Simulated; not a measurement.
# HfTeO (model structure) sheet: optical absorption, part 2 of 2

Aim: how much light one layer of HfTeO (model structure) absorbs, and at which energies. The cell was made here by substitution or stacking, whether or not such a phase is known.

DFT, PBE, plane-wave PAW, default files, scalar-relativistic, independent-particle optical response without local fields.

So far: The structure; Relaxation.

## 3. Ground state and bands

The self-consistent density comes first; it also tells whether there is a gap, which decides the occupations and the need for a Drude term.

This step: DFT, PBE, plane-wave PAW, default files, scalar-relativistic, ground state.

input.yaml reads:

```yaml
crystal:
  lattice:
    - [3.5382660649, 2.9e-09, 0.0]
    - [-1.769133035, 3.0642282961, 0.0]
    - [0.0, 0.0, 29.5523204833]
  atoms:
    - { symbol: Hf, position: [0.3333333333, 0.6666666667, 0.3064536626] }
    - { symbol: Te, position: [0.0, 0.0, 0.3745886291] }
    - { symbol: O, position: [0.6666666667, 0.3333333333, 0.2812736575] }
  periodic: [true, true, false]
kpoints:
  mp_grid: { grid: [7, 7, 1] }
  band_path:
    path:
      - [0.0, 0.0, 0.0]
      - [0.5, 0.0, 0.0]
      - [0.33333333, 0.33333333, 0.0]
      - [0.0, 0.0, 0.0]
    npoints: 20
scf:
  occupations: { method: fermi_dirac, width: 0.05 }
  n_extra_bands: 7
hamiltonian:
  xc: pbe
  pseudopotentials: { kind: paw }
output:
  forces: true
  stress: true
  populations: true
  write_bands: true
  write_density: true
  write_potential: true
  elf: true
  volumetric_format: npy
```

Launch:

```sh
$ dft run input.yaml --threads 4 --pin off --max-ram 8192MiB --backend cpu --events-out ev --progress --plain --runs-dir out
```

Numbers of over 12 decimals in the logs are rounded to 6 here.

The log of the run:

```text
[...]
Crystal: 3 atoms, lattice volume = 320.408 Å³
Basis set: ecut = 420 eV, 6225 PW (Γ), exchange–correlation on 48×48×400 points (8 copies of the dense FFT grid, shifted against one another)
Bands: 31, of which v1, the nominal top of the filled ones, is band 24 counted from 1 (23 counted from 0)
Symmetry: 6 space group operations
[...]
k-points: 8 of 49 (time reversal used)
[...]
SCF iter   1: F=—  HF=-23271.712589 eV  |F-HF|=—  |Δ(HF+E_count)|=         —  Δρ=3.53e-3  dr2=3.41e-1  ethr=1.77e-3  ⟨swp⟩=12.5  Hψ=1673  notcnv=0  defer=2
[...]
SCF iter   8: F=-23271.688704 eV  HF=-23271.688704 eV  |F-HF|=2.92e-7  |Δ(HF+E_count)|=   2.35e-7  Δρ=5.15e-6  dr2=6.14e-8  ethr=2.08e-10  ⟨swp⟩=25.4  Hψ=3172  notcnv=0
SCF 1 converged in 8 iterations: F = -23271.688704 eV  dr2 = 6.14e-8
  Residual-converged pass: ⟨swp⟩=1.2  Hψ=287  notcnv=0  max |occ|·‖R‖ = 7.0e-9 eV (tolerance 1.0e-8 eV)  dr2=6.14e-8  dr2_onsite=1.09e-8  max |Δocc| = 9.2e-12
[...]
NSCF: frozen V_eff on 61 k-points
WARN: The output density's exchange-correlation potential varies sharply where the density is thin. Do not read a vacuum level from v_tot or v_xc, or from such a field of the output density. On a cell that repeats whose density bears no net charge and no dipole along the vacuum's axis use v_es (v_loc + v_h of the components); under efield.dipole_correction with no amplitude use v_es + v_field, which holds any externa [...]
SCF converged after 8 iterations
Free energy (F): -23271.688704 eV
[...]
Internal energy: -23271.674077 eV  (E = F + TS)
E sigma→0 (E₀):  -23271.681390 eV
Entropy (-TS):   -0.014627 eV (-4.876 meV/atom)
Fermi energy:    -3.058412 eV
[...]
--- Forces (eV/Å), atoms counted from 1 ---
  atom   1  Hf    -0.00000000     0.00000000    -0.00182682
  atom   2  Te     0.00000000    -0.00000000     0.00016772
  atom   3  O      0.00000000    -0.00000000     0.00186042
  max |Σ_I F_I| component: 2.01e-4 eV/Å
--- 2D stress c σ (N/m, compression-positive) ---
        0.002051       0.000000       0.000000
        0.000000       0.002051       0.000000
        0.000000       0.000000       0.000000
  P = ½ c Tr σ = 0.0021 N/m
--- Band table (eV; the first three rows and the last of 8) ---
  k-point 0: bands = [... 20 lower, -9.6063, -7.1751, -2.8748, -2.8748, -2.6044, -2.3147, -2.3147, -1.9161, ... 3 higher]
  k-point 1: bands = [... 20 lower, -9.3516, -6.8261, -4.7196, -3.6885, -2.7053, -1.8327, -1.5625, -1.3755, ... 3 higher]
  k-point 2: bands = [... 20 lower, -9.0108, -7.0796, -6.2511, -4.4294, -2.9236, -1.8015, -1.0303, -0.5235, ... 3 higher]
  k-point 7: bands = [... 20 lower, -9.0574, -7.7815, -6.8122, -6.4017, -2.8417, -1.7892, -1.2812, 0.2441, ... 3 higher]
  the weakly bound empty levels are not read free of the cell's end (no_gap_told)
--- Löwdin populations: 3 sites ---
  site symbol       q [e]
     0     Hf     25.1078
     1     Te     16.0485
     2      O      6.6857
  spilling = 0.003292 (of n_electrons = 48.000000)
```

Wall time 4.8 s (4 threads of Intel Xeon Platinum 8559C (Emerald Rapids), shared host); peak memory 0.85 GiB; 18 s of CPU time.

Read-outs, printed or worked out from the files:

| Property | Result |
| --- | --- |
| free energy | -23271.6887 eV |
| Fermi energy | -3.058 eV |
| electrons | 48 |
| symmetry operations | 6 |
| gap on the path | 0 eV |

There are states at the Fermi level within the smearing, so the occupations stay smeared and the carriers get a Drude term.

Electronic bands along the path, in eV, zero at the Fermi level; # counts the bands kept:

```
  point     #4     #5     #6     #7    #8    #9   #10   #11
      Γ  -6.55  -4.12   0.18   0.18  0.45  0.74  0.74  1.14
halfway  -6.03  -3.62  -3.16  -1.22  0.20  1.30  1.93  2.23
      M  -5.89  -5.15  -3.31  -1.75  0.13  1.15  2.38  3.29
halfway  -5.89  -4.98  -3.40  -2.93  0.30  1.11  2.11  3.27
      K  -6.08  -4.53  -4.13  -3.46  0.30  1.22  1.62  3.46
halfway  -5.92  -3.86  -3.12  -2.03  0.31  1.43  1.76  2.65
      Γ  -6.55  -4.12   0.18   0.18  0.45  0.74  0.74  1.14
```

Valence density in the ca plane at fractional y = 0.000, with atoms of Te within 0.2 Å of it. It is the smooth field of the valence electrons, not physical close to the nuclei.

Ten steps, logarithmic in the rise over the least value, from '0' (0 e/Å³) to '9' (15 e/Å³), each cell a mean:
```
00000000000000000001123689742100000000000000
00000000000000000011122456431000000000000000
00000000000000001111112233211000000000000000
00000000000000001233211111100000000000000000
00000000000000012233221111100000000000000000
00000000000000001222212222110000000000000000
00000000000000000111122334321000000000000000
00000000000000000001123578632100000000000000
00000000000000000001123699842100000000000000
```
Atoms in or near the plane, at fractional coordinates: Te at (0.37, 0.00).

ELF in the ca plane at fractional y = 0.000, with atoms of Te within 0.2 Å of it. It is the smooth field of the valence electrons, not physical close to the nuclei.

Values, 5 rows by 16 columns, each cell a mean:
```
0.00 0.00 0.00 0.00 0.00 0.03 0.08 0.40 0.40 0.28 0.75 0.38 0.03 0.00 0.00 0.00
0.00 0.00 0.00 0.00 0.02 0.18 0.18 0.15 0.54 0.53 0.45 0.10 0.00 0.00 0.00 0.00
0.00 0.00 0.00 0.00 0.04 0.28 0.25 0.11 0.32 0.29 0.10 0.01 0.00 0.00 0.00 0.00
0.00 0.00 0.00 0.00 0.01 0.12 0.14 0.21 0.56 0.54 0.61 0.18 0.01 0.00 0.00 0.00
0.00 0.00 0.00 0.00 0.00 0.02 0.08 0.46 0.33 0.22 0.75 0.43 0.04 0.00 0.00 0.00
```
Atoms in or near the plane, at fractional coordinates: Te at (0.37, 0.00).

## 4. Spectrum

The spectrum is a sum over vertical transitions between filled and empty bands at the fixed density, so many empty bands are needed.

This step: DFT, PBE, plane-wave PAW, default files, scalar-relativistic, independent-particle optical response without local fields.

input.yaml, the sections that differ from step 3:

```yaml
kpoints:
  mp_grid: { grid: [10, 10, 1] }
scf:
  occupations: { method: fermi_dirac, width: 0.05 }
output:
  optics:
    e_range: [0, 15]
    de: 0.05
    sigma: 0.15
    drude_damping: 0.1
    nscf_kmesh: { grid: [24, 24, 1] }
    bands: { spectra_wanted_up_to: 15 }
# crystal, hamiltonian: as in step 3
```

The log of the run:

```text
[...]
Crystal: 3 atoms, lattice volume = 320.408 Å³
Basis set: ecut = 420 eV, 6225 PW (Γ)
Bands: 29, of which v1, the nominal top of the filled ones, is band 24 counted from 1 (23 counted from 0)
Symmetry: 6 space group operations
[...]
k-points: 14 of 100 (time reversal used)
[...]
SCF iter   1: F=—  HF=-23271.721911 eV  |F-HF|=—  |Δ(HF+E_count)|=         —  Δρ=3.60e-3  dr2=3.57e-1  ethr=1.77e-3  ⟨swp⟩=12.7  Hψ=2619  notcnv=0
[...]
SCF iter  13: F=-23271.694949 eV  HF=-23271.694949 eV  |F-HF|=8.37e-11  |Δ(HF+E_count)|=  1.09e-11  Δρ=2.08e-8  dr2=8.72e-13  ethr=1.00e-12  ⟨swp⟩=6.8  Hψ=1463  notcnv=0
SCF 1 converged in 13 iterations: F = -23271.694949 eV  dr2 = 8.72e-13
[...]
WARN: output.optics: on 10 of the rows wanted, those up to 15.000 eV, the energy-loss function is not bounded in the bands left out, and is left empty along some axis. In full: what the bands over the 102 summed would add to eps1, eps2 and the energy-loss function is held between a lower and an upper bound (5 Lanczos steps). eps1, eps2 and their loss function (loss_summed_bands) are given on every row as the summed b [...]
SCF converged after 13 iterations
Free energy (F): -23271.694949 eV
[...]
Internal energy: -23271.686503 eV  (E = F + TS)
E sigma→0 (E₀):  -23271.690726 eV
Entropy (-TS):   -0.008447 eV (-2.816 meV/atom)
Fermi energy:    -3.084142 eV
[...]
--- Band table (eV; the first three rows and the last of 14) ---
  k-point 0: bands = [... 20 lower, -9.6038, -7.1580, -2.8481, -2.8481, -2.5985, -2.3082, -2.3082, -1.9170, ... 1 higher]
  k-point 1: bands = [... 20 lower, -9.4513, -6.9681, -3.9923, -3.3820, -2.6662, -1.9967, -1.8009, -1.4949, ... 1 higher]
  k-point 2: bands = [... 20 lower, -9.2132, -6.6015, -5.6221, -4.0059, -2.7642, -1.7184, -1.2853, -1.1710, ... 1 higher]
  k-point 13: bands = [... 20 lower, -9.0862, -7.6940, -6.9467, -6.4342, -2.7973, -1.8181, -1.3366, 0.3290, ... 1 higher]
  the weakly bound empty levels are not read free of the cell's end (no_gap_told)
```

Wall time 87 s (4 threads); peak memory 2.6 GiB; 5.4 min of CPU time.

Read-outs, printed or worked out from the files:

* strongest absorbance peak: 6.510 eV
* peak absorbance: 19.73 %
* bands summed: 102
* spectra valid up to: 21.88 eV
* program's estimate of the k-sum error in Im epsilon: 0.18 %
* electrons in the f-sum: 24.73

The absorbance of the free sheet, E ∥ x or y has structure finer than the step of the table below, so its rows give means over 0.5 eV, whole bins alone (the curve runs from 0.3 to 15 eV). Peaks (eV: height): 1.85: 8.88, 3.30: 10.2, 4.50: 8.73, 6.50: 19.7, 7.25: 16.7, 9.50: 12.8.

Table of absorbance of the free sheet, E ∥ x or y by photon energy; means over each step:

```csv
photon energy (eV),"absorbance of the free sheet, E ∥ x or y (%)"
1.0,5.48
1.5,7.39
2.0,6.94
2.5,5.29
3.0,6.58
3.5,6.63
4.0,3.26
4.5,6.51
5.0,6.35
5.5,6.19
6.0,9.10
6.5,16.7
7.0,15.0
7.5,14.2
8.0,14.0
8.5,11.0
9.0,7.92
9.5,11.4
10.0,9.29
10.5,7.94
11.0,5.65
11.5,4.51
12.0,3.80
12.5,4.29
13.0,3.99
13.5,3.80
14.0,4.82
14.5,3.91
```

The Im polarisability per area, E ∥ x or y has structure finer than the step of the table below, so its rows give means over 0.5 eV, whole bins alone (the curve runs from 0.3 to 15 eV). Peaks (eV: height): 1.05: 9.48, 3.30: 5.43, 4.45: 3.38, 6.50: 6.02.

Table of Im polarisability per area, E ∥ x or y by photon energy; means over each step:

```
photon energy (eV)  Im polarisability per area, E ∥ x or y (Å)
               1.0                                        9.09
               1.5                                        8.39
               2.0                                        6.03
               2.5                                        3.50
               3.0                                        3.69
               3.5                                        3.29
               4.0                                        1.32
               4.5                                        2.45
               5.0                                        2.13
               5.5                                        1.89
               6.0                                        2.64
               6.5                                        4.91
               7.0                                        4.00
               7.5                                        3.52
               8.0                                        3.22
               8.5                                        2.32
               9.0                                        1.50
               9.5                                        2.14
              10.0                                        1.62
              10.5                                        1.30
              11.0                                       0.859
              11.5                                       0.648
              12.0                                       0.518
              12.5                                       0.565
              13.0                                       0.503
              13.5                                       0.460
              14.0                                       0.569
              14.5                                       0.442
```

Re polarisability per area, E ∥ x or y against photon energy:

```
photon energy (eV)  Re polarisability per area, E ∥ x or y (Å)
               0.5                                        3.78
               1.0                                        5.44
               1.5                                        2.31
               2.0                                       -1.81
               2.5                                        1.05
               3.0                                       0.645
               3.5                                       -1.72
               4.0                                       0.811
               4.5                                       0.722
               5.0                                        1.47
               5.5                                        1.64
               6.0                                        2.91
               6.5                                        1.18
               7.0                                       0.196
               7.5                                       -1.34
               8.0                                       -1.28
               8.5                                       -2.10
               9.0                                      -0.950
               9.5                                       -1.13
              10.0                                       -1.40
              10.5                                       -1.58
              11.0                                       -1.41
              11.5                                       -1.19
              12.0                                      -0.950
              12.5                                      -0.833
              13.0                                      -0.795
              13.5                                      -0.693
              14.0                                      -0.516
              14.5                                      -0.698
              15.0                                      -0.559
```

## 5. What came out

```
gap on the path           : 0 eV
strongest absorbance peak : 6.51 eV
peak absorbance           : 19.7 %
```

At this level (PBE, independent particles) the HfTeO sheet is metallic or nearly so and absorbs 4.6 % of green light at normal incidence. In the base run the highest peak of the absorbance, the carriers’ rise at the lowest energies apart, is 19.7 % of normally incident light, at 6.51 eV (E ∥ x, up to 15 eV). The carriers' damping of 0.1 eV is typed, not computed; it shapes the response at the lowest energies. The run has no spin polarisation; magnetic order or correlation, untested here, could change the spectrum. Spin-orbit coupling is left out although heavy atoms are present. In the base run the cell is 29.6 Å high, and the in-plane polarisability is (ε − 1) times that height over 4π; a run in another cell uses its own height. Bands touch or overlap by little at this level, so the carriers are few and their weight hangs on smearing, mesh and functional. The Fermi-Dirac width of 0.05 eV acts as an electron temperature of 580 K in the carriers' term.

[Logs are printed without paths, hosts, clocks, repeated set-up lines and the standing remarks that a program may print on its own settings, such as how far it seeks lower states.]

[Hosts, paths, dates, database ids (printed as entryN), source tags and the programs' standing remarks are cut or masked in the printed files.]
